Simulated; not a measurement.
# Charge state +1 of Ga_Al (site 2) in Al3GaN4 (Pm), part 2 of 2

One charge state (+1) of a antisite in Al3GaN4 (Pm), run in a cell of 96 host atoms with 1 Al taken out and 1 Ga put in.

Plane-wave PAW DFT, PBEsol; relaxation and single points of a defect supercell at fixed charge in a uniform background.

So far: Set-up; Relaxation, PBEsol.

## Step 3: Single point on the relaxed structure

Level of this step: plane-wave PAW DFT, PBEsol; single point of a charged defect supercell on the structure relaxed with PBEsol.

Defect states can disperse in a cell of this size, so the energy is taken again at a 2×2×2 shifted mesh, on the relaxed structure. This run also reports how far each state near the gap is spread, and the spin density at the nuclei.

The sampling is now a 2×2×2 shifted mesh.

qp1_M1.point/input.yaml

```yaml
crystal:
  checkpoint: "../qp1_M1.relax.run"
  host: checkpoint
total_charge: 1
basis:
  ecutwfc: 420
  xc_grid: 2
hamiltonian:
  xc: pbesol
kpoints:
  mp_grid: { grid: [2, 2, 2], shift: [0.5, 0.5, 0.5] }
magnetization:
  spin_polarized: true
  initial_magnetization: 1
  spin_locking: { lock_magnetization: hard }
scf:
  occupations: { method: fermi_dirac, width: 0.01 }
  max_iter: 100
output:
  forces: true
  eigenvalues: true
  charged_corrections:
    epsilon: [4.99, 4.79, 4.8]
    static_epsilon: [9.98, 8.63, 8.67]
    defect_position: [0.500544, 0.666667, 0.665846]
  eigenstates: { localisation: true }
  populations: true
  efg: {}
checkpoint:
  read: "../qp1_M1.relax.run"
  write: "../qp1_M1.point.run"
  compress: false
  write_wavefunctions: false
  write_every: 100000
```

The run is started by

```sh
$ dft run input.yaml --threads 4 --pin off --max-ram 7536MiB --backend cpu --events-out ev --progress --plain --runs-dir out
```

Numbers of over 12 decimals in the logs are rounded to 6 here.

The log of the run:

```text
[...]
crystal.checkpoint: the structure is that of <dir>, a `relax` run, at its step 7: its result, under pbesol at a charge of 1 e; 96 atoms read, 0 with a starting moment; crystal.structure_sha256 for this input is
[...]
Crystal: 96 atoms, lattice volume = 1026.364 Å³
Basis set: ecut = 420 eV, 20007 PW (Γ), exchange–correlation on 144×128×150 points (8 copies of the dense FFT grid, shifted against one another)
Bands: 353, of which v1, the nominal top of the filled ones, is band 257 counted from 1 (256 counted from 0)
Symmetry: 1 space group operations
[...]
k-points: 4 of 8 (time reversal used)
[...]
Stability of the state it starts from, as read at its close in the collinear treatment: not read negative (Ritz values of 1 − χ₀K, real part plus size of imaginary part, from 0.72 to 0.90, by its mixing steps under no symmetry); [...]
Starting moments: Σ|m| = 1 μB on 96 of 96 sites; this step starts from the density that it was given
[...]
iter 1 solved again at ethr=1.94e-6 eV; its pass at ethr=3.10e-3 eV (dr2=9.95e-3 eV) is discarded
SCF iter   1: F=—  HF=-85312.764820 eV  |F-HF|=—  |Δ(HF+E_count)|=         —  Δρ=1.63e-3 (↑5.50e-5 ↓1.63e-3)  dr2=9.75e-3  dr2_m=6.37e-3  M=1.000 μB ∫|m|=1.091 μB  β_m=0.30  ethr=1.94e-6  ⟨swp⟩=6.0  Hψ=18674  notcnv=0
[...]
spin=Collinear: Kerker preconditioning applied to the charge; magnetization (m = ρ↑ − ρ↓) channel mixes plain (no charge-response kernel on spin).
SCF iter   2: F=—  HF=-85312.765380 eV  |F-HF|=—  |Δ(HF+E_count)|=   5.59e-4  Δρ=1.21e-3 (↑5.75e-5 ↓1.21e-3)  dr2=5.48e-3  dr2_m=3.61e-3  M=1.000 μB ∫|m|=1.091 μB  β_m=0.65  ethr=1.90e-6  ⟨swp⟩=1.0  Hψ=2824  notcnv=0
[...]
SCF iter  10: F=-85312.766272 eV  HF=-85312.766272 eV  |F-HF|=2.39e-8  |Δ(HF+E_count)|=   2.48e-8  Δρ=3.71e-7 (↑3.58e-7 ↓3.71e-7)  dr2=2.85e-8  dr2_m=2.09e-10  M=1.000 μB ∫|m|=1.090 μB  ethr=1.95e-11  ⟨swp⟩=3.2  Hψ=7080  notcnv=0
SCF 1 converged in 10 iterations: F = -85312.766272 eV  dr2 = 2.85e-8
[...]
SCF converged after 10 iterations
[...]
Magnetization: 1.0000 μB (257.0000 up, 256.0000 down)
Absolute magnetization: 1.0929 μB (∫|ρ↑−ρ↓|, with the PAW one-centre terms)
[...]
Per-site moments (μB) at R_I (Å): [(0.000300708, 0.776290), (0.0001883, 0.781230), (9.385088577948544e-5, 0.782116), [... 93 left out ...]
Free energy (F): -85312.766272 eV
[...]
Internal energy: -85312.758036 eV  (E = F + TS)
E sigma→0 (E₀):  -85312.762154 eV
Entropy (-TS):   -0.008236 eV (-0.086 meV/atom)
Fermi energy:    7.592941 (↑ 9.772204, ↓ 7.588818) eV
[...]
--- Forces (eV/Å), atoms counted from 1 ---
  atom   1  Al    -0.02029247    -0.03443390     0.02575963
  atom   2  Al     0.00071005    -0.01853674     0.01771814
  [... 22 atoms left out ...]
  atom  25  Al    -0.01831235    -0.03929425     0.03900884
  [... 22 atoms left out ...]
  atom  48  N      0.00908751     0.04572326    -0.04586687
  [... 17 atoms left out ...]
  atom  66  Al    -0.01256023    -0.00898164     0.01920083
  [... 6 atoms left out ...]
  atom  73  Al    -0.01547474    -0.05459462     0.05067519
  [... 4 atoms left out ...]
  atom  78  N      0.02515688     0.01710346    -0.01189812
  [... 10 atoms left out ...]
  atom  89  Al    -0.01318676    -0.04207231     0.04021136
  [... 1 atom left out ...]
  atom  91  Ga    -0.01726248    -0.01364456     0.00325954
  atom  92  Ga    -0.00701023    -0.05824838     0.04050809
  atom  93  N      0.01667331     0.02181554    -0.01450535
  atom  94  N      0.02274480     0.02555250    -0.01213571
  [... 2 atoms left out ...]
  max |Σ_I F_I| component: 1.57e-4 eV/Å
--- PAW observables at the nuclei: V_zz in 10²¹ V/m², potentials from the cell's mean, atoms counted from 1 ---
  [... 48 lines on atoms farther from the defect left out ...]
  atom  25  Al V_zz =    +0.386661   η = 0.6157   by run symmetry: allowed
            electrostatic potential = -1232.054656 V   contact ρ = 10040.187060 e/Å³   contact ρ_s (e/Å³): all electrons -0.026388, valence -0.025875
  [... 44 lines on atoms farther from the defect left out ...]
  atom  48  N  V_zz =    +1.852875   η = 0.9980   by run symmetry: allowed
[...]
atom  66  Al V_zz =    +0.417518   η = 0.4346   by run symmetry: allowed
[...]
atom  73  Al V_zz =    +0.334378   η = 0.3010   by run symmetry: allowed
[...]
atom  78  N  V_zz =    +1.960325   η = 0.0425   by run symmetry: allowed
[...]
atom  89  Al V_zz =    +0.313793   η = 0.6254   by run symmetry: allowed
[...]
atom  91  Ga V_zz =    +0.807121   η = 0.4022   by run symmetry: allowed
[...]
atom  92  Ga V_zz =    -0.717803   η = 0.9834   by run symmetry: allowed
[...]
atom  93  N  V_zz =    -1.804352   η = 0.7272   by run symmetry: allowed
[...]
atom  94  N  V_zz =    +1.959157   η = 0.0409   by run symmetry: allowed
[...]
F Makov-Payne    = n/a  (the rows are of the electrons' constant alone; dft place-levels tells what screens the charge)
[...]
--- Band table (eV; the first three rows and the last of 8) ---
[...]
[... further k-points left out ...]
--- Löwdin populations: 96 sites ---
  site symbol       q [e]    m [muB]
     0     Al      1.9076    -0.0022
     1     Al      1.9049    -0.0020
  [... 22 atoms left out ...]
    24     Al      1.9030    -0.0025
  [... 22 atoms left out ...]
    47      N      5.8525     0.0293
  [... 17 atoms left out ...]
    65     Al      1.9005    -0.0022
  [... 6 atoms left out ...]
    72     Al      1.9028    -0.0026
  [... 4 atoms left out ...]
    77      N      5.9235     0.0188
  [... 10 atoms left out ...]
    88     Al      1.9029    -0.0026
  [... 1 atom left out ...]
    90     Ga     12.2685    -0.0017
    91     Ga     12.2653    -0.0017
    92      N      5.8506     0.0252
    93      N      5.9231     0.0187
  [... 2 atoms left out ...]
  spilling = 0.005244 (of n_electrons = 513.000000)
```

Wall time 6 min (4 threads of Arm Neoverse V1, shared host); peak memory 4.7 GiB.

Under PBEsol at a 2×2×2 shifted mesh the largest force component on this structure is 0.06 eV/Å.

From eigenstates.tsv, first k-point; energies on the run's zero. The participation number counts the atoms that a state is spread over, of 96; bands count from 0.

```
spin  band  energy (eV)  occupation  participation  largest share on  share
down   250        7.256        1.00           62.6               N55   0.03
down   251        7.342        1.00           52.4               N79   0.04
down   252        7.353        1.00           57.1               N71   0.03
down   253        7.387        1.00           46.7               N15   0.04
down   254        7.420        1.00           60.0               N93   0.03
down   255        7.583        0.65           60.1               N48   0.03
down   256        7.606        0.16           56.5               N79   0.03
down   257       11.982        0.00           85.8               N47   0.02
down   258       12.466        0.00           87.8              Ga91   0.02
down   259       12.767        0.00           88.8              Ga68   0.02
down   260       12.913        0.00           94.0              Ga91   0.01
  up   251        7.309        1.00           49.9               N87   0.04
  up   252        7.327        1.00           62.8               N48   0.02
  up   253        7.350        1.00           47.8               N23   0.03
  up   254        7.396        1.00           60.7               N93   0.03
  up   255        7.552        1.00           59.6               N48   0.03
  up   256        7.572        1.00           58.2               N79   0.03
  up   257       11.967        0.00           85.8               N47   0.02
  up   258       12.463        0.00           87.8              Ga91   0.02
  up   259       12.760        0.00           88.4              Ga68   0.02
  up   260       12.908        0.00           93.9              Ga91   0.01
  up   261       12.983        0.00           79.7              Ga91   0.03
```

Valence electrons by atom (Löwdin), nearest atoms first, with the excess over far atoms of the same element, which can also hold differences between inequivalent host sites (the log counts sites from 0):

```
atom  distance from the centre (Å)  electrons  excess
Ga91                          0.01     12.269  -0.002
 N78                          1.94      5.923  -0.004
 N93                          1.94      5.851  -0.077
 N94                          1.94      5.923  -0.004
 N48                          1.96      5.853  -0.075
Al73                          3.10      1.903  -0.006
Ga92                          3.11     12.265  -0.005
Al89                          3.11      1.903  -0.006
```

The atoms' spheres hold 0.81 of the 1 μB, none over 0.03 μB.

Contact couplings A = (2/3) μ0 ge μB gN μN ρs / (2S h), for each element's most abundant magnetic isotope:

```
atom  isotope  distance from the centre (Å)  contact spin density (e/Å³)  A (MHz)
Ga92     69Ga                          3.11                       -0.138    -22.0
Ga44     69Ga                          3.13                       -0.134    -21.3
Ga76     69Ga                          4.40                       -0.131    -20.8
Ga60     69Ga                          4.41                       -0.130    -20.7
Ga28     69Ga                          4.41                       -0.123    -19.6
Ga12     69Ga                          4.42                       -0.123    -19.6
Ga52     69Ga                          5.40                       -0.123    -19.5
Ga68     69Ga                          5.39                       -0.122    -19.5
Ga84     69Ga                          4.39                       -0.122    -19.5
Ga36     69Ga                          4.40                       -0.118    -18.7
```

From the caveats of place-levels on the PBEsol run of this state at a 2×2×2 shifted mesh, each cut to its opening words:

- charge +1 (1 μB): it parts from the run at its places by a charge that spreads by about 4.1 Å along one vector (1.6 Å or more is wide), by its potential at epsilon [4.99, 4.79, [...]
- charge +1 (1 μB): a band-filling correction moves a carrier to the host's band edge, which changes its energy by -0.265 eV

## Step 4: Summary of results

```
charge                                                                 : +1
total moment                                                           : 1.00 μB, locked in the input
energy gained in the first finished relaxation of this state as set up : 2.52 eV, from the randomly displaced start
largest displacement from the ideal sites                              : 0.05 Å
neighbours of Ga91                                                     : N 1.94, N 1.95, N 1.95, N 1.95, Al 3.11, Ga 3.11, Al 3.11, Al 3.11, Al 3.11, Ga 3.12, Al 3.12, Al 3.12, Al 3.14, Al 3.14 Å
move of Ga91 off its site                                              : 0.01 Å
states at the filling edge                                             : filled in part
```

What this shows: At charge +1 the cell relaxes by 2.52 eV from its start (a figure that depends in part on that start) in its first finished relaxation; after the last one (PBEsol) atoms stand up to 0.05 Å from the ideal sites. place-levels (PBEsol) holds charge +1 at 1 μB, and puts (+1/0) at 0.00 eV (with band filling) above the valence top, with a gap of 3.48 eV. The energy fell by 2.524 eV from the randomly displaced start; against the sites as typed, N48 ends farthest off, by 0.05 Å, once the mean shift is taken out. Against a neutral run at the same places, place-levels reads the difference in charge as wide (4.08 Å where it is widest against the cell, wide from 1.63 Å); the carrier so read can be that of either run. Under PBEsol at a 2×2×2 shifted mesh, some levels at the filling edge are filled in part, under a smearing of 0.01 eV. Under PBEsol at a 2×2×2 shifted mesh, the place-levels run that reads this state adds a band-filling term of -0.26 eV, which it does where it finds carriers beyond a band edge of the host. Under PBEsol the spin or a carrier reads as spread out; as far as it is, those hyperfine couplings shrink as the cell grows and aren't those of a centre alone. Limits: PBEsol makes the gap too small and tends to spread out bound carriers.

[Logs are printed without paths, hosts, clocks, repeated set-up lines and the standing remarks that a program may print on its own settings, such as how far it seeks lower states.]

[Hosts, paths, dates, database ids (printed as entryN), source tags and the programs' standing remarks are cut or masked in the printed files.]

[A defect's name tells the site on which it was built; relaxed atoms can leave that site.]

[For some hosts the program warned that the k-mesh of the response run may be too coarse for force constants and the static dielectric constant; such warnings are not shown here.]
